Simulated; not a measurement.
# Charge state −1 of V_O (site 1) in ZrO2 (P2_1/c), part 2 of 2

One charge state (−1) of a vacancy in ZrO2 (P2_1/c), run in a cell of 48 host atoms with 1 O taken out.

Plane-wave PAW DFT, r2SCAN; relaxation and single points of a defect supercell at fixed charge in a uniform background.

So far: Set-up; Geometry, r2SCAN.

**3. Single point on the relaxed structure**

Level of this step: plane-wave PAW DFT, r2SCAN; single point of a charged defect supercell on the structure relaxed with r2SCAN; PAW set soft_1.

Defect states can disperse in a cell of this size, so the energy is taken again at a 2×2×2 shifted mesh, on the relaxed structure. This run also reports how far each state near the gap is spread, and the spin density at the nuclei.

The sampling is now a 2×2×2 shifted mesh.

Contents of qm1_M1.point/input.yaml:

```yaml
crystal:
  checkpoint: "../qm1_M1.relax.run"
  host: checkpoint
total_charge: -1
basis:
  ecutwfc: 500
  xc_grid: 2
hamiltonian:
  xc: r2scan
  pseudopotentials: { kind: paw, paw: { folder: soft_1 } }
kpoints:
  mp_grid: { grid: [2, 2, 2], shift: [0.5, 0.5, 0.5] }
magnetization:
  spin_polarized: true
  initial_magnetization: 1
  spin_locking: { lock_magnetization: hard }
scf:
  occupations: { method: fermi_dirac, width: 0.01 }
  max_iter: 60
output:
  forces: true
  eigenvalues: true
  charged_corrections:
    epsilon: [[5.41, 0.0, 0.17], [0.0, 5.46, 0.0], [0.17, 0.0, 5.06]]
    static_epsilon: [[24.57, 0.0, 1.56], [0.0, 22.75, 0.0], [1.56, 0.0, 17.9]]
    defect_position: [0.382361, 0.536245, 0.396512]
  eigenstates: { localisation: true }
  populations: true
  efg: {}
  band_densities: [{ bands: [v1, v1] }, { bands: [c1, c1] }]
  write_density: true
  write_potential: true
  volumetric_format: npy
checkpoint:
  read: "../qm1_M1.relax.run"
  write: "../qm1_M1.point.run"
  compress: false
  write_wavefunctions: false
  write_every: 100000
```

Command:

```bash
dft run input.yaml --threads 4 --pin off --max-ram 7536MiB --backend cpu --events-out ev --progress --plain --runs-dir out
```

Numbers of over 12 decimals in the logs are rounded to 6 here.

The program printed:

```text
[...]
crystal.checkpoint: the structure is that of <dir>, a `relax` run, at its step 8: its result, under r2scan at a charge of -1 e; 47 atoms read, 0 with a starting moment; crystal.structure_sha256 for this input is
Zr: output.efg is read without spin–orbit coupling, which moves field gradients at and beside such atoms by some per cent and up to a factor of two; PAW files take it under magnetization.noncollinear and magnetization.spin_orbit
[...]
Crystal: 47 atoms, lattice volume = 566.380 Å³
Basis set: ecut = 500 eV, 14407 PW (Γ), exchange–correlation on 144×128×144 points (8 copies of the dense FFT grid, shifted against one another)
Bands: 237, of which v1, the nominal top of the filled ones, is band 190 counted from 1 (189 counted from 0)
Symmetry: 1 space group operations
[...]
k-points: 4 of 8 (time reversal used)
[...]
Stability of the state it starts from, as read at its close in the collinear treatment: not read, because the mixer in use, unlike msr1, does not test its closes by its own steps (another_mixer); its run was given moments
Starting moments: Σ|m| = 1 μB on 47 of 47 sites; this step starts from the density that it was given
[...]
SCF iter  10: F=-84825.746123 eV  HF=-84825.746123 eV  |F-HF|=2.33e-10  |Δ(HF+E_count)|=   9.23e-9  Δρ=1.04e-6 (↑9.70e-7 ↓1.04e-6)  dr2=1.86e-8  dr2_τ=2.10e-10  dr2_m=2.63e-10  M=1.000 μB ∫|m|=1.097 μB  ethr=1.60e-11  ⟨swp⟩=8.0  Hψ=9918  notcnv=0
SCF 1 converged in 10 iterations: F = -84825.746123 eV  dr2 = 1.86e-8
[...]
this state was not tested for a lower state beside it, because the mixer in use, unlike msr1, does not test its closes by its own steps (another_mixer; see scf.mixing.algorithm and scf.lower_state_search)
SCF converged after 10 iterations
Magnetization: 1.0000 μB (190.0000 up, 189.0000 down)
Absolute magnetization: 1.1094 μB (∫|ρ↑−ρ↓|, with the PAW one-centre terms)
[...]
Per-site moments (μB) at R_I (Å): [(0.010960, 0.836738), (0.087631, 0.865583), (0.00366073, 0.834989), [... 44 left out ...]
Free energy (F): -84825.746123 eV
[...]
Internal energy: -84825.746123 eV  (E = F + TS)
E sigma→0 (E₀):  -84825.746123 eV
Fermi energy:    13.828311 (↑ 13.849611, ↓ 13.216176) eV
[...]
--- Forces (eV/Å), atoms counted from 1 ---
  atom   1  Zr    -0.02699785    -0.02197324     0.01584088
  atom   2  Zr     0.02469865    -0.03537793     0.03573394
  [... 3 atoms left out ...]
  atom   6  Zr     0.00306200     0.04280534    -0.00369430
  [... 4 atoms left out ...]
  atom  11  Zr    -0.03470200    -0.00147364     0.01232119
  [... 1 atom left out ...]
  atom  13  Zr    -0.02631429    -0.01966819    -0.03743139
  [... 6 atoms left out ...]
  atom  20  O     -0.04401932    -0.01162660    -0.01359993
  atom  21  O      0.04053177    -0.00644184    -0.00394919
  [... 3 atoms left out ...]
  atom  25  O      0.00044235     0.00103824     0.05035271
  [... 2 atoms left out ...]
  atom  28  O     -0.00882982     0.00972561     0.01090723
  atom  29  O      0.04474089     0.02755994    -0.02877323
  [... 1 atom left out ...]
  atom  31  O      0.01717470     0.02598047    -0.01597044
  [... 16 atoms left out ...]
  max |Σ_I F_I| component: 6.60e-4 eV/Å
--- PAW observables at the nuclei: V_zz in 10²¹ V/m², potentials from the cell's mean, atoms counted from 1 ---
  [... 2 lines on atoms farther from the defect left out ...]
  atom   2  Zr V_zz =    +9.965945   η = 0.4259   by run symmetry: allowed
            electrostatic potential = -5924.899232 V   contact ρ = 508393.023612 e/Å³   contact ρ_s (e/Å³): all electrons -0.509329, valence -0.320657
  [... 6 lines on atoms farther from the defect left out ...]
  atom   6  Zr V_zz =    +8.136547   η = 0.2765   by run symmetry: allowed
[...]
atom  11  Zr V_zz =    +6.790856   η = 0.2788   by run symmetry: allowed
[...]
atom  13  Zr V_zz =    +5.341610   η = 0.9233   by run symmetry: allowed
[...]
atom  20  O  V_zz =    -0.789869   η = 0.8224   by run symmetry: allowed
[...]
atom  21  O  V_zz =    +1.114109   η = 0.6158   by run symmetry: allowed
[...]
atom  25  O  V_zz =    +1.107130   η = 0.3879   by run symmetry: allowed
[...]
atom  28  O  V_zz =    +1.443213   η = 0.3160   by run symmetry: allowed
[...]
atom  29  O  V_zz =    +2.078905   η = 0.2395   by run symmetry: allowed
[...]
atom  31  O  V_zz =    -0.938193   η = 0.5854   by run symmetry: allowed
[...]
F Makov-Payne    = n/a  (the rows are of the electrons' constant alone; dft place-levels tells what screens the charge)
[...]
--- Band table (eV; the first three rows and the last of 8) ---
[...]
[... further k-points left out ...]
--- Löwdin populations: 47 sites ---
  site symbol       q [e]    m [muB]
     0     Zr     10.4886     0.0288
     1     Zr     10.7434     0.2461
  [... 3 atoms left out ...]
     5     Zr     10.6332     0.0905
  [... 4 atoms left out ...]
    10     Zr     10.8039     0.3123
  [... 1 atom left out ...]
    12     Zr     10.7155     0.1082
  [... 6 atoms left out ...]
    19      O      6.7115     0.0007
    20      O      6.6847    -0.0027
  [... 3 atoms left out ...]
    24      O      6.7545    -0.0025
  [... 2 atoms left out ...]
    27      O      6.7390     0.0024
    28      O      6.7310     0.0120
  [... 1 atom left out ...]
    30      O      6.7504     0.0036
  [... 16 atoms left out ...]
  spilling = 0.004428 (of n_electrons = 379.000000)
--- Band densities, each state counted as filled ---
  window                                       electrons  max residual (eV)  cut levels
  bands: [v1, v1]                    1.000000 + 1.000000             2.4e-4           0
  bands: [c1, c1]                    1.000000 + 1.000000             2.5e-4           0
```

Elapsed: 3 min, on 4 threads of Arm Neoverse V1, shared host; peak memory 3.8 GiB.

The column dr2 measures how far the density is from self-consistency, as an energy; F and HF (Harris–Foulkes) agree once it is small.

Under r2SCAN at a 2×2×2 shifted mesh the largest force component on this structure is 0.08 eV/Å.

States next to the filling edge at the first k-point, on the run's own zero (eigenstates.tsv). The participation number counts the atoms that a state is spread over, of 47; bands count from 0.

| spin | band | energy (eV) | occupation | participation | largest share on | share |
| --- | --- | --- | --- | --- | --- | --- |
| down | 183 | 9.321 | 1.00 | 30.0 | O19 | 0.06 |
| down | 184 | 9.497 | 1.00 | 18.1 | O40 | 0.12 |
| down | 185 | 9.516 | 1.00 | 19.0 | O43 | 0.09 |
| down | 186 | 9.562 | 1.00 | 16.2 | O41 | 0.13 |
| down | 187 | 9.574 | 1.00 | 14.7 | O42 | 0.14 |
| down | 188 | 12.403 | 1.00 | 7.6 | Zr11 | 0.21 |
| down | 189 | 14.189 | 0.00 | 23.3 | Zr2 | 0.10 |
| down | 190 | 14.288 | 0.00 | 30.1 | Zr2 | 0.07 |
| down | 191 | 14.431 | 0.00 | 25.9 | Zr6 | 0.09 |
| down | 192 | 14.564 | 0.00 | 24.5 | Zr2 | 0.09 |
| down | 193 | 14.662 | 0.00 | 24.3 | Zr14 | 0.09 |
| up | 184 | 9.488 | 1.00 | 17.5 | O40 | 0.13 |
| up | 185 | 9.510 | 1.00 | 18.8 | O43 | 0.09 |
| up | 186 | 9.556 | 1.00 | 17.8 | O41 | 0.12 |
| up | 187 | 9.564 | 1.00 | 16.9 | O42 | 0.12 |
| up | 188 | 12.177 | 1.00 | 7.7 | Zr11 | 0.22 |
| up | 189 | 13.625 | 1.00 | 9.9 | Zr11 | 0.22 |
| up | 190 | 14.232 | 0.00 | 27.3 | Zr2 | 0.09 |
| up | 191 | 14.344 | 0.00 | 28.0 | Zr16 | 0.07 |
| up | 192 | 14.508 | 0.00 | 24.4 | Zr2 | 0.10 |
| up | 193 | 14.601 | 0.00 | 26.4 | Zr12 | 0.09 |
| up | 194 | 14.644 | 0.00 | 27.7 | Zr5 | 0.08 |

Under r2SCAN at the first k-point of a 2×2×2 shifted mesh, the highest filled state is spin up, spread over 10 of 47 atoms, and the lowest empty one, 0.56 eV above it, is spin down, spread over 23 of 47 atoms.

Valence electrons by atom (Löwdin), nearest atoms first, with the excess over far atoms of the same element, which can also hold differences between inequivalent host sites (the log counts sites from 0):

| atom | distance from the centre (Å) | electrons | excess |
| --- | --- | --- | --- |
| Zr11 | 2.08 | 10.804 | 0.327 |
| Zr2 | 2.09 | 10.743 | 0.267 |
| Zr13 | 2.23 | 10.716 | 0.239 |
| Zr6 | 2.26 | 10.633 | 0.157 |
| O21 | 2.54 | 6.685 | -0.053 |
| O29 | 2.60 | 6.731 | -0.007 |
| O25 | 2.61 | 6.755 | 0.017 |
| O28 | 2.64 | 6.739 | 0.001 |

The largest moments in the atoms' spheres: Zr11 0.11, Zr2 0.09, Zr13 0.03, Zr6 0.03, O29 0.02, Zr1 0.01 μB.

Contact couplings A = (2/3) μ0 ge μB gN μN ρs / (2S h), for each element's most abundant magnetic isotope:

```csv
atom,isotope,distance from the centre (Å),contact spin density (e/Å³),A (MHz)
Zr11,91Zr,2.08,-0.532,32.9
Zr2,91Zr,2.09,-0.509,31.5
Zr6,91Zr,2.26,0.341,-21.1
Zr13,91Zr,2.23,-0.253,15.6
Zr8,91Zr,4.01,0.148,-9.2
O45,17O,4.30,0.0699,-6.3
Zr1,91Zr,4.93,-0.0968,6.0
Zr15,91Zr,4.64,0.0785,-4.9
O29,17O,2.60,0.0528,-4.7
O19,17O,3.32,0.0477,-4.3
```

Spin density in the bc plane at fractional x = 0.382, through the centre, with atoms of Zr and O within 0.45 Å of it.

Values in units of 1e-2 e/Å³, 13 rows by 16 columns, each cell a mean:
```
 0.1  0.0  0.0  0.0  0.1  0.6  0.5  0.2  0.1  0.0  0.0  0.0  0.0  0.0  0.0  0.0
 0.0  0.0  0.0  0.1  0.3  0.6  0.2  0.0  0.0  0.0  0.0  0.0  0.0  0.0  0.0  0.0
 0.0  0.1  0.5  0.8  0.2  0.0  0.0  0.0  0.0  0.0  0.0  0.0  0.0  0.0  0.0  0.0
 0.1  0.1  0.3  0.2  0.0  0.0  0.2  1.4  1.1  0.1  0.0 -0.1  0.0  0.0  0.0  0.0
 0.0  0.0  0.0  0.1  0.0  0.0  0.8  2.5  1.3  0.5  0.1  0.0  0.0  0.0  0.0  0.0
 0.0  0.0  0.1  0.1  0.0  0.0  0.3  0.7  1.0  0.9  0.6  0.3  0.1  0.0  0.0  0.0
 0.0  0.0  0.0  0.0  0.0  0.0  0.1  1.0  1.9  1.5  1.1  1.0  0.5  0.3  0.5  0.2
 0.0  0.0  0.0  0.0  0.0  0.1  0.2  0.3  0.2  0.0  0.2  2.1  1.8  8.3  3.3  0.4
 0.0  0.0  0.1  0.0  0.0  0.0 -0.2  0.4  1.3  2.2  4.1  2.5  2.4  3.2  0.7  0.0
 0.2  0.3  0.5  0.2 -0.4  0.1  2.2  5.2  6.0  6.7  7.6  1.7  1.9  0.4  0.0  0.0
 0.5  0.3  0.1 -0.1  0.0  0.4  2.2  3.4  3.0  2.1  0.9  0.0  0.1  0.0  0.0  0.1
 0.5  0.5  0.1  0.1  0.0  0.0  0.2  0.2  0.2  0.1  0.1  0.1  0.1  0.1  0.1  0.1
 0.2  0.2  0.1  0.0  0.0  0.0  0.2  0.1  0.0  0.1  0.2  0.1  0.0  0.0  0.2  0.1
```
Columns run along b (8.6 Å), rows up along c (9.6 Å). Atoms in or near the plane, at fractional coordinates: Zr at (0.26, 0.84), Zr at (0.75, 0.34), Zr at (0.01, 0.14), Zr at (0.51, 0.63), O at (0.21, 0.21), O at (0.71, 0.70), O at (0.04, 0.90), O at (0.21, 0.60), O at (0.71, 0.09).

Electrostatic potential energy in the bc plane at fractional x = 0.382, through the centre, with atoms of Zr and O within 0.45 Å of it. With pseudopotentials it is smooth inside the atoms' cores, unlike the true potential.

Values in eV, 13 rows by 16 columns, each cell a mean:
```
-10 -11  10   4  -9  -8   6  13  15  15  16  16  15  13  11   8
-28 -13   0 -33 -44 -36  -1  13  15  16  16  16  16  15  13  -3
  8   9  -9 -38 -38 -15   9  13  13  14  15   9   3  12  12  10
 14  12   6   0   3  10  11   1  -7   0   3 -20 -15  11  12  13
 16  15   9 -17 -17   7  -9 -38 -43 -19   6   6  12  15  15  16
 16  15   1 -19  -4   6 -21 -40 -31  -2  13  16  16  15  15  16
 15  15  14  14  14  10   3   1   8  14  15  12   8   8  12  15
 16  16  16  16  16  14  13  15  16  16   8 -15 -32 -22   4  14
 15  16  16  15  13  14  13  15  16  12 -12 -43 -45 -25   6  13
  8   9  10 -13 -16   9  12  13  15  11  -6 -23 -16   4  12  11
-31 -14   2  -9   2  13  14  15  15  14  11   0  -2  11   3 -20
-42 -14  10  15  16  16  16  16  16  15   0 -27 -17   7 -19 -44
 -7   9  14  15  14  13  14  16  16  15   8   1  10   8  -8 -19
```
Columns run along b (8.6 Å; values clipped at the 3rd and 97th percentile), rows up along c (9.6 Å). Atoms in or near the plane, at fractional coordinates: Zr at (0.26, 0.84), Zr at (0.75, 0.34), Zr at (0.01, 0.14), Zr at (0.51, 0.63), O at (0.21, 0.21), O at (0.71, 0.70), O at (0.04, 0.90), O at (0.21, 0.60), O at (0.71, 0.09).

Valence density in the bc plane at fractional x = 0.382, through the centre, with atoms of Zr and O within 0.45 Å of it. It is the smooth field of the valence electrons, not physical close to the nuclei.

Values in e/Å³, 13 rows by 16 columns, each cell a mean:
```
2.6 2.6 0.6 0.3 0.9 0.9 0.3 0.1 0.1 0.1 0.1 0.1 0.0 0.1 0.1 0.5
5.5 3.0 0.8 2.6 3.8 2.8 0.5 0.3 0.3 0.1 0.0 0.1 0.1 0.1 0.2 1.6
0.7 0.3 0.8 3.0 3.1 1.3 0.3 0.5 0.4 0.1 0.2 0.8 1.2 0.5 0.2 0.5
0.1 0.1 0.2 0.7 0.7 0.3 0.2 0.5 0.8 0.5 1.0 3.6 2.8 0.5 0.1 0.1
0.1 0.1 0.7 3.6 3.2 0.7 0.9 3.1 3.6 1.5 0.7 1.0 0.5 0.1 0.1 0.1
0.1 0.2 1.3 3.8 1.9 0.4 1.4 3.3 2.4 0.5 0.1 0.1 0.1 0.2 0.4 0.2
0.1 0.1 0.2 0.3 0.1 0.1 0.3 0.4 0.3 0.1 0.1 0.1 0.2 0.4 0.3 0.1
0.1 0.1 0.0 0.0 0.0 0.1 0.1 0.2 0.2 0.2 0.3 1.3 2.5 1.6 0.3 0.1
0.4 0.1 0.1 0.3 0.4 0.3 0.2 0.2 0.2 0.2 1.1 3.6 3.9 2.0 0.4 0.5
0.3 0.2 0.6 2.9 2.8 0.7 0.2 0.2 0.1 0.2 0.7 1.8 1.4 0.4 0.3 0.4
2.4 1.2 1.0 2.4 1.3 0.3 0.1 0.1 0.1 0.1 0.3 1.3 1.5 0.5 0.4 1.6
3.5 1.1 0.2 0.2 0.1 0.1 0.2 0.1 0.1 0.2 1.5 5.3 3.4 0.6 1.4 3.8
0.9 0.3 0.1 0.1 0.1 0.3 0.3 0.2 0.1 0.2 0.8 1.4 0.6 0.2 0.7 1.5
```
Columns run along b (8.6 Å), rows up along c (9.6 Å). Atoms in or near the plane, at fractional coordinates: Zr at (0.26, 0.84), Zr at (0.75, 0.34), Zr at (0.01, 0.14), Zr at (0.51, 0.63), O at (0.21, 0.21), O at (0.71, 0.70), O at (0.04, 0.90), O at (0.21, 0.60), O at (0.71, 0.09).

From the caveats of place-levels on the r2SCAN run of this state at a 2×2×2 shifted mesh, each cut to its opening words:

- charge −1 (1 μB): it parts from the run at its places by a charge that spreads by about 1.2 Å along one vector (1.2 Å or more is wide), by its potential at epsilon [[5.41, 0, [...]
- charge −1 (1 μB): its displacements don't fall off away from the defect: farther atoms stand 0.013 Å off the host's places
- charge −1 (1 μB): flagged: stability check not made

**4. What came out**

```json
{
  "charge": "−1",
  "total moment": "1.00 μB, locked in the input",
  "energy gained in the first finished relaxation of this state as set up": "1.17 eV, from the randomly displaced start",
  "largest displacement from the ideal sites": "0.10 Å",
  "atoms nearest to the centre": "Zr 2.08, Zr 2.09, Zr 2.23, Zr 2.26, O 2.54, O 2.60, O 2.61, O 2.64 Å",
  "highest filled state at the first k-point": "spin up, spread over 10 of 47 atoms",
  "lowest empty state at the first k-point": "0.56 eV above it, spin down, spread over 23 of 47 atoms"
}
```

**Reading.** At charge −1 the cell relaxes by 1.17 eV from its start (a figure that depends in part on that start) in its first finished relaxation; after the last one (r2SCAN) atoms stand up to 0.10 Å from the ideal sites; at the first k-point the highest filled state is spread over 10 of 47 atoms and the lowest empty one lies 0.56 eV above it. place-levels (r2SCAN) holds charge −1 at 1 μB, and puts (0/−1) at 4.13 eV above the valence top, with a gap of 4.16 eV. The energy fell by 1.171 eV from the randomly displaced start; against the sites as typed, Zr11 ends farthest off, by 0.10 Å, once the mean shift is taken out. Against a neutral run at the same places, place-levels reads the difference in charge as wide (1.18 Å where it is widest against the cell, wide from 1.17 Å); the carrier so read can be that of either run. Keep in mind: the images are only 8.6 Å apart; r2SCAN makes the gap too small and tends to spread out bound carriers.

[Logs are printed without paths, hosts, clocks, repeated set-up lines and the standing remarks that a program may print on its own settings, such as how far it seeks lower states.]

[Hosts, paths, dates, database ids (printed as entryN), source tags and the programs' standing remarks are cut or masked in the printed files.]

[A defect's name tells the site on which it was built; relaxed atoms can leave that site.]

[For some hosts the program warned that the k-mesh of the response run may be too coarse for force constants and the static dielectric constant; such warnings are not shown here.]
